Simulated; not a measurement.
**AgSbO3 (Fd-3m): the LDA gap against the k mesh of the density**

Wanted: the cheapest k mesh of the density that holds the LDA gap of AgSbO3 (Fd-3m).

Program: an electronic-structure code. Level of theory: DFT, LDA, plane waves, PAW. Results are calculated unless marked as measured.

Most raw output is cut from this account.

### Step 1. The starting structure

It takes space group Fd-3m (No. 227, cubic). Conventional cell: a = 10.244 Å, b = 10.244 Å, c = 10.244 Å, α = 90.00°, β = 90.00°, γ = 90.00°. Nearest to Ag lie 6 O at 2.56 Å. Nearest to Sb lie 6 O at 1.96 Å. Nearest to O lie 2 Sb at 1.96 Å and 2 Ag at 2.56 Å. Farther neighbours and most contacts between anions are not listed.

The cell and positions come from the Crystallography Open Database and are kept as given unless a step says otherwise. Spin-orbit coupling is left out unless a step names it. The default PAW set here is soft_2. Its files were made with PBE.

### Step 2. k mesh of the density: 2×2×2

File input.yaml:

```yaml
crystal:
  lattice:
    - [0.0, 5.12212, 5.12212]
    - [5.12212, 0.0, 5.12212]
    - [5.12212, 5.12212, 0.0]
  atoms:
    - { symbol: Ag, position: [0.125, 0.125, 0.125] }
    - { symbol: Ag, position: [0.625, 0.125, 0.125] }
    - { symbol: Ag, position: [0.125, 0.125, 0.625] }
    - { symbol: Ag, position: [0.125, 0.625, 0.125] }
    - { symbol: Sb, position: [0.625, 0.625, 0.625] }
    - { symbol: Sb, position: [0.125, 0.625, 0.625] }
    - { symbol: Sb, position: [0.625, 0.625, 0.125] }
    - { symbol: Sb, position: [0.625, 0.125, 0.625] }
    - { symbol: O, position: [0.551006, 0.948994, 0.948994] }
    - { symbol: O, position: [0.698994, 0.301006, 0.698994] }
    - { symbol: O, position: [0.948994, 0.551006, 0.551006] }
    - { symbol: O, position: [0.301006, 0.698994, 0.301006] }
    - { symbol: O, position: [0.948994, 0.551006, 0.948994] }
    - { symbol: O, position: [0.698994, 0.698994, 0.301006] }
    - { symbol: O, position: [0.551006, 0.948994, 0.551006] }
    - { symbol: O, position: [0.301006, 0.301006, 0.698994] }
    - { symbol: O, position: [0.698994, 0.301006, 0.301006] }
    - { symbol: O, position: [0.948994, 0.948994, 0.551006] }
    - { symbol: O, position: [0.301006, 0.698994, 0.698994] }
    - { symbol: O, position: [0.551006, 0.551006, 0.948994] }
kpoints:
  mp_grid: { grid: [2, 2, 2] }
  band_path:
    path:
      - [0.0, 0.0, 0.0]
      - [0.5, 0.0, 0.5]
      - [0.625, 0.25, 0.625]
      - [0.375, 0.375, 0.75]
      - [0.5, 0.5, 0.5]
      - [0.5, 0.25, 0.75]
    npoints: 1
hamiltonian:
  xc: lda
scf:
  occupations: { method: fixed }
  n_extra_bands: 10
output:
  eigenvalues: true
```

On the command line:

```sh
> dft run input.yaml --threads 24 --pin off --max-ram 82944MiB --backend cuda --events-out ev --progress --plain --runs-dir out --devices 1 --max-vram 78GiB
```

It took 1 s on 1 × NVIDIA GB200 (shared by 2 runs) with 24 threads of Arm Neoverse V2, shared host; peak memory 1.1 GiB; 2.2 s of CPU time.

Numbers from this step:

- gap: 0.3636 eV
- valence top at: Γ
- conduction bottom at: Γ
- least direct gap: 0.3636 eV

The gap is direct, at Γ.

### Step 3. k mesh of the density: 4×4×4 (the default)

input.yaml, as its differences from that of step 2:

```diff
@@ -27,12 +27,8 @@
 kpoints:
-  mp_grid: { grid: [2, 2, 2] }
+  mp_grid: { grid: [4, 4, 4] }
   band_path:
     path:
-      - [0.0, 0.0, 0.0]
-      - [0.5, 0.0, 0.5]
-      - [0.625, 0.25, 0.625]
-      - [0.375, 0.375, 0.75]
-      - [0.5, 0.5, 0.5]
-      - [0.5, 0.25, 0.75]
-    npoints: 1
+      - [[0.0, 0.0, 0.0], [0.5, 0.0, 0.5], [0.625, 0.25, 0.625]]
+      - [[0.375, 0.375, 0.75], [0.0, 0.0, 0.0], [0.5, 0.5, 0.5], [0.5, 0.25, 0.75], [0.5, 0.0, 0.5]]
+    npoints: 10
 hamiltonian:
@@ -40,3 +36,3 @@
 scf:
-  occupations: { method: fixed }
+  occupations: { method: fermi_dirac, width: 0.02 }
   n_extra_bands: 10
```

Run time: 1.9 s. Hardware: 1 × NVIDIA GB200 (shared by 2 runs) with 24 threads; peak memory 1.2 GiB; 4.7 s of CPU time.

Numbers from this step:

```yaml
gap: 0.3658 eV
valence_top_at: Γ
conduction_bottom_at: Γ
least_direct_gap: 0.3658 eV
```

The gap is 0.366 eV, +0.002 eV from the run before at this level.

### Step 4. k mesh of the density: 6×6×6

input.yaml, as its differences from that of step 3:

```diff
@@ -27,8 +27,12 @@
 kpoints:
-  mp_grid: { grid: [4, 4, 4] }
+  mp_grid: { grid: [6, 6, 6] }
   band_path:
     path:
-      - [[0.0, 0.0, 0.0], [0.5, 0.0, 0.5], [0.625, 0.25, 0.625]]
-      - [[0.375, 0.375, 0.75], [0.0, 0.0, 0.0], [0.5, 0.5, 0.5], [0.5, 0.25, 0.75], [0.5, 0.0, 0.5]]
-    npoints: 10
+      - [0.0, 0.0, 0.0]
+      - [0.5, 0.0, 0.5]
+      - [0.625, 0.25, 0.625]
+      - [0.375, 0.375, 0.75]
+      - [0.5, 0.5, 0.5]
+      - [0.5, 0.25, 0.75]
+    npoints: 1
 hamiltonian:
@@ -36,3 +40,3 @@
 scf:
-  occupations: { method: fermi_dirac, width: 0.02 }
+  occupations: { method: fixed }
   n_extra_bands: 10
```

Wall time 1.6 s (1 × NVIDIA GB200 (shared by 2 runs) with 24 threads); peak memory 1.1 GiB; 4.6 s of CPU time.

Numbers from this step:

```
gap                  : 0.3659 eV
valence top at       : Γ
conduction bottom at : Γ
least direct gap     : 0.3659 eV
```

The gap is 0.366 eV, as in the run before at this level.

### Step 5. The series

Differences are against the last row; a negative gap means that bands overlap, and a run with a band path holds that path's time. Times are wall times on 1 × NVIDIA GB200 (shared by 2 runs) with 24 threads of Arm Neoverse V2, shared host, good to a factor of about two.

```csv
k mesh of the density,gap (eV),direct gap (eV),gap error (eV),energy error (meV/atom),irreducible k,time
2×2×2,0.364,0.364,−0.002,+3.1,3,1 s
4×4×4,0.366,0.366,−0.0001,+0.1,8,1.9 s
6×6×6,0.366,0.366,+0.000,+0.0,16,1.6 s
```

### Step 6. What came out

- 2×2×2: 0.364 eV
- 4×4×4: 0.366 eV
- 6×6×6: 0.366 eV

What this shows: The gap holds to 0.02 eV from 2×2×2 on, the cheapest setting tried. At 2×2×2 the gap is off by −0.002 eV and the energy by +3 meV/atom. The gap is read over the mesh and added points near the edges, so meshes differ mainly through the density and, for a hybrid, the exchange operator.

[Paths, hosts, dates, memory and timing lines, banners, echoed tables and standing remarks are left out of the program output.]

[Logs are printed without paths, hosts, clocks, repeated set-up lines and the standing remarks that a program may print on its own settings, such as how far it seeks lower states.]

[Runs of the session that timed out or met a known fault of the program may be left out.]

[Cells called generated may have been cut or substituted from an entry of the Crystallography Open Database or the Materials Project.]

[Hosts, paths, dates, database ids (printed as entryN), source tags and the programs' standing remarks are cut or masked in the printed files.]
